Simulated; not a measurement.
# BP (F-43m): Li_B, q = −1, part 2 of 2

Aim: the structure, spin and electronic states of Li_B in BP (F-43m) with charge −1. The model is a cell of 54 host atoms with 1 B taken out and 1 Li put in.

Plane-wave PAW DFT, r2SCAN; relaxation and single points of a defect supercell at fixed charge in a uniform background.

So far: The structure; Relaxing the atoms, r2SCAN.

## 3. Single point

Level of this step: plane-wave PAW DFT, r2SCAN; single point of a charged defect supercell on the structure relaxed with r2SCAN; PAW set soft_1.

This run also reports how far each state near the gap is spread, and the spin density at the nuclei.

Input file qm1_M1.point/input.yaml:

```yaml
crystal:
  checkpoint: "../qm1_M1.relax.run"
  host: checkpoint
total_charge: -1
basis:
  ecutwfc: 500
  xc_grid: 2
hamiltonian:
  xc: r2scan
  pseudopotentials: { kind: paw, paw: { folder: soft_1 } }
kpoints:
  mp_grid: { grid: [2, 2, 2], shift: [0.5, 0.5, 0.5] }
magnetization:
  spin_polarized: true
  initial_magnetization: 1
  spin_locking: { lock_magnetization: hard }
scf:
  occupations: { method: fixed }
  max_iter: 60
output:
  forces: true
  eigenvalues: true
  charged_corrections:
    epsilon: 9.31
    static_epsilon: 9.42
    defect_position: [0.666667, 0.333333, 0.666667]
  eigenstates: { localisation: true }
  populations: true
  efg: {}
checkpoint:
  read: "../qm1_M1.relax.run"
  write: "../qm1_M1.point.run"
  compress: false
  write_wavefunctions: false
  write_every: 100000
```

Command:

```sh
> dft run input.yaml --threads 4 --pin off --max-ram 7536MiB --backend cpu --events-out ev --progress --plain --runs-dir out
```

Numbers of over 12 decimals in the logs are rounded to 6 here.

Output:

```text
[...]
crystal.checkpoint: the structure is that of <dir>, a `relax` run, at its step 7: its result, under r2scan at a charge of -1 e; 54 atoms read, 0 with a starting moment; crystal.structure_sha256 for this input is
[...]
Crystal: 54 atoms, lattice volume = 630.129 Å³
Basis set: ecut = 500 eV, 16049 PW (Γ), exchange–correlation on 144×144×144 points (8 copies of the dense FFT grid, shifted against one another)
Bands: 163, of which v1, the nominal top of the filled ones, is band 109 counted from 1 (108 counted from 0)
Symmetry: 1 space group operations
[...]
k-points: 4 of 8 (time reversal used)
[...]
Stability of the state it starts from, as read at its close in the collinear treatment: not read, because the mixer in use, unlike msr1, does not test its closes by its own steps (another_mixer); its run was given moments
Starting moments: Σ|m| = 1 μB on 54 of 54 sites; this step starts from the density that it was given
[...]
SCF iter   1: F=—  HF=-24785.745814 eV  |F-HF|=—  |Δ(HF+E_count)|=         —  Δρ=3.13e-7 (↑2.81e-7 ↓3.13e-7)  dr2=2.47e-9  dr2_τ=8.68e-12  dr2_m=1.14e-11  M=1.000 μB ∫|m|=1.088 μB  β_m=1.20  ethr=3.61e-12  ⟨swp⟩=3.4  Hψ=3077  notcnv=0
[...]
SCF iter   2: F=-24785.745814 eV  HF=-24785.745814 eV  |F-HF|=2.07e-10  |Δ(HF+E_count)|=  2.62e-10  Δρ=2.20e-7 (↑2.20e-7 ↓2.19e-7)  dr2=1.22e-9  dr2_τ=4.88e-12  dr2_m=5.97e-13  M=1.000 μB ∫|m|=1.088 μB  ethr=1.14e-12  ⟨swp⟩=2.0  Hψ=2204  notcnv=0
SCF 1 converged in 2 iterations: F = -24785.745814 eV  dr2 = 1.22e-9
[...]
this state was not tested for a lower state beside it, because the mixer in use, unlike msr1, does not test its closes by its own steps (another_mixer; see scf.mixing.algorithm and scf.lower_state_search)
SCF converged after 2 iterations
Magnetization: 1.0000 μB (109.0000 up, 108.0000 down)
Absolute magnetization: 1.0892 μB (∫|ρ↑−ρ↓|, with the PAW one-centre terms)
[...]
Per-site moments (μB) at R_I (Å): [(0.000404589, 0.810537), (0.015587, 0.798927), (0.00054422, 0.810627), [... 51 left out ...]
Free energy (F): -24785.745814 eV
[...]
Internal energy: -24785.745814 eV  (E = F + TS)
E sigma→0 (E₀):  -24785.745814 eV
Fermi energy:    9.723631 (↑ 9.470949, ↓ 9.723631) eV
[...]
--- Forces (eV/Å), atoms counted from 1 ---
  atom   1  B     -0.00115858     0.00006886    -0.00025083
  atom   2  P      0.00118721    -0.00124576     0.00236662
  [... 2 atoms left out ...]
  atom   5  B      0.00331136    -0.00062231     0.00277463
  [... 3 atoms left out ...]
  atom   9  B      0.00177640     0.00169674    -0.00073323
  [... 12 atoms left out ...]
  atom  22  P      0.00145858     0.00299620     0.00290371
  [... 1 atom left out ...]
  atom  24  P     -0.00141983     0.00394394    -0.00401770
  [... 3 atoms left out ...]
  atom  28  P      0.00094838    -0.00703441     0.00521638
  [... 6 atoms left out ...]
  atom  35  B     -0.00255667     0.00337974    -0.00055878
  [... 1 atom left out ...]
  atom  37  B      0.00457431     0.00003941     0.00085465
  [... 2 atoms left out ...]
  atom  40  P     -0.00411405     0.00178535     0.00063942
  [... 6 atoms left out ...]
  atom  47  Li     0.01065184    -0.00368059     0.00683492
  [... 3 atoms left out ...]
  atom  51  B      0.00414590     0.00410669    -0.00174713
  [... 3 atoms left out ...]
  max |Σ_I F_I| component: 5.01e-3 eV/Å
--- PAW observables at the nuclei: V_zz in 10²¹ V/m², potentials from the cell's mean, atoms counted from 1 ---
  [... 8 lines on atoms farther from the defect left out ...]
  atom   5  B  V_zz =    -0.127714   η = 0.7048   by run symmetry: allowed
            electrostatic potential = -325.776759 V   contact ρ = 485.116764 e/Å³   contact ρ_s (e/Å³): all electrons +0.011407, valence +0.030132
  [... 6 lines on atoms farther from the defect left out ...]
  atom   9  B  V_zz =    -0.196440   η = 0.8327   by run symmetry: allowed
[...]
atom  22  P  V_zz =   -11.105905   η = 0.0248   by run symmetry: allowed
[...]
atom  24  P  V_zz =    -7.066806   η = 0.1004   by run symmetry: allowed
[...]
atom  28  P  V_zz =    -5.126284   η = 0.0463   by run symmetry: allowed
[...]
atom  35  B  V_zz =    -0.165042   η = 0.1881   by run symmetry: allowed
[...]
atom  37  B  V_zz =    -0.128234   η = 0.3762   by run symmetry: allowed
[...]
atom  40  P  V_zz =    -7.517692   η = 0.0902   by run symmetry: allowed
[...]
atom  47  Li V_zz =    -0.154400   η = 0.7353   by run symmetry: allowed
[...]
atom  51  B  V_zz =    -0.157236   η = 0.1072   by run symmetry: allowed
[...]
--- Charged-cell corrections in eV (Makov–Payne, q = -1.000 e, ε = 9.310 of the electrons, 9.420 with the ions) ---
[...]
E_corr1          = +0.260537  (monopole, q²α_M/2εL)
  F Makov-Payne    = n/a  (the rows are of the electrons' constant alone; dft place-levels tells what screens the charge)
[...]
--- Band table (eV; the first three rows and the last of 8) ---
[...]
[... further k-points left out ...]
--- Löwdin populations: 54 sites ---
  site symbol       q [e]    m [muB]
     0      B      3.6434     0.0004
     1      P      4.2807     0.0299
  [... 2 atoms left out ...]
     4      B      3.6423     0.0249
  [... 3 atoms left out ...]
     8      B      3.6480     0.0148
  [... 12 atoms left out ...]
    21      P      4.8346     0.0021
  [... 1 atom left out ...]
    23      P      4.7333     0.1808
  [... 3 atoms left out ...]
    27      P      4.6884     0.2531
  [... 6 atoms left out ...]
    34      B      3.6454     0.0193
  [... 1 atom left out ...]
    36      B      3.6414     0.0262
  [... 2 atoms left out ...]
    39      P      4.7439     0.1634
  [... 6 atoms left out ...]
    46     Li      2.3575     0.0010
  [... 3 atoms left out ...]
    50      B      3.6439     0.0218
  [... 3 atoms left out ...]
  spilling = 0.008659 (of n_electrons = 217.000000)
```

The job ended after 57 s (4 threads of Arm Neoverse V1, shared host; peak memory 3 GiB).

States next to the filling edge at the first k-point, on the run's own zero (eigenstates.tsv). The participation number counts the atoms that a state is spread over, of 54; bands count from 0.

```tsv
spin	band	energy (eV)	occupation	participation	largest share on	share
down	102	7.811	1.00	44.6	P22	0.04
down	103	7.837	1.00	43.7	P48	0.04
down	104	8.487	1.00	42.3	P40	0.04
down	105	8.499	1.00	42.5	P28	0.05
down	106	9.133	1.00	9.4	P22	0.27
down	107	9.724	1.00	12.8	P40	0.18
down	108	9.793	0.00	12.6	P28	0.22
down	109	11.008	0.00	51.5	P8	0.03
down	110	11.008	0.00	51.4	P12	0.03
down	111	11.060	0.00	50.2	P14	0.03
down	112	11.287	0.00	46.9	P52	0.03
up	103	7.825	1.00	43.1	P22	0.04
up	104	8.404	1.00	38.9	P28	0.07
up	105	8.419	1.00	39.4	P40	0.06
up	106	9.063	1.00	9.0	P22	0.28
up	107	9.437	1.00	17.3	P28	0.17
up	108	9.471	1.00	15.4	P40	0.16
up	109	10.984	0.00	51.3	P12	0.03
up	110	10.989	0.00	51.5	P8	0.03
up	111	11.040	0.00	50.4	P14	0.03
up	112	11.273	0.00	47.2	P42	0.03
up	113	11.276	0.00	47.2	P30	0.03
```

Löwdin populations of the atoms near the centre, and their excess over far atoms of the same element, which can also hold differences between inequivalent host sites (the log counts sites from 0):

```tsv
atom	distance from the centre (Å)	electrons	excess
Li47	0.03	2.357	-
P22	2.10	4.835	0.536
P40	2.11	4.744	0.445
P28	2.12	4.688	0.390
P24	2.12	4.733	0.435
B51	3.21	3.644	0.000
B5	3.22	3.642	-0.001
B37	3.22	3.641	-0.002
```

The largest moments in the atoms' spheres: P28 0.08, P24 0.06, P40 0.05, Li47 0.04, B37 0.02, P32 0.02 μB.

Isotropic hyperfine couplings from the contact spin densities (Fermi contact term with core polarisation, no dipolar part), the largest:

```tsv
atom	isotope	distance from the centre (Å)	contact spin density (e/Å³)	A (MHz)
P28	31P	2.12	0.668	179.3
P24	31P	2.12	0.448	120.2
P40	31P	2.11	0.395	106.0
P2	31P	4.93	0.0863	23.2
P34	31P	4.94	0.0818	22.0
P16	31P	4.93	0.0745	20.0
P32	31P	4.94	0.0724	19.4
P20	31P	4.94	0.0590	15.8
P4	31P	4.94	0.0542	14.5
P22	31P	2.10	-0.0444	-11.9
```

From the caveats of place-levels on the r2SCAN run of this state at a 2×2×2 shifted mesh, each cut to its opening words:

- charge −1 (1 μB): it parts from the run at its places by a charge that spreads by about 1.8 Å along one vector (1.4 Å or more is wide), by its potential at epsilon 9.31, taken [...]
- charge −1 (1 μB): its alignment with the host at atomic sites is doubtful: the mean over the far sites moves by +0.1331 eV from their farther parts to their nearer, more than [...]
- charge −1 (1 μB): filled levels lie above empty ones at the fixed electron count
- charge −1 (1 μB): flagged: stability check not made

## 4. Outcome

```yaml
charge: −1
total_moment: 1.00 μB, locked in the input
energy_gained_in_the_first_finished_relaxation_of_this_state_as_set_up: 1.89 eV, from the randomly displaced start
largest_displacement_from_the_ideal_sites: 0.15 Å
neighbours_of_li47: P 2.08, P 2.11, P 2.12, P 2.14, B 3.20, B 3.20, B 3.21, B 3.22, B 3.22, B 3.23, B 3.23, B 3.23, B 3.24, B 3.24 Å
correction_by_place_levels_image_charge_and_alignment_r2scan: 0.34 eV
move_of_li47_off_its_site: 0.02 Å
states_at_the_filling_edge: highest filled above lowest empty
```

At charge −1 the cell relaxes by 1.89 eV from its start (a figure that depends in part on that start) in its first finished relaxation; after the last one (r2SCAN) atoms stand up to 0.15 Å from the ideal sites. place-levels (r2SCAN) holds charge −1 at 1 μB, and puts (0/−1) at 0.57 eV and (−1/−2) at 1.06 eV above the valence top, with a gap of 1.41 eV. The energy fell by 1.889 eV from the randomly displaced start; against the sites as typed, P40 ends farthest off, by 0.15 Å, once the mean shift is taken out. Against a neutral run at the same places, place-levels reads the difference in charge as wide (1.84 Å where it is widest against the cell, wide from 1.36 Å); the carrier so read can be that of either run. Under r2SCAN at a 2×2×2 shifted mesh, the highest filled level lies above the lowest empty one, over k-points or spin channels, which fixed occupations don't describe. Keep in mind: r2SCAN makes the gap too small and tends to spread out bound carriers.

[Logs are printed without paths, hosts, clocks, repeated set-up lines and the standing remarks that a program may print on its own settings, such as how far it seeks lower states.]

[Hosts, paths, dates, database ids (printed as entryN), source tags and the programs' standing remarks are cut or masked in the printed files.]

[A defect's name tells the site on which it was built; relaxed atoms can leave that site.]

[For some hosts the program warned that the k-mesh of the response run may be too coarse for force constants and the static dielectric constant; such warnings are not shown here.]
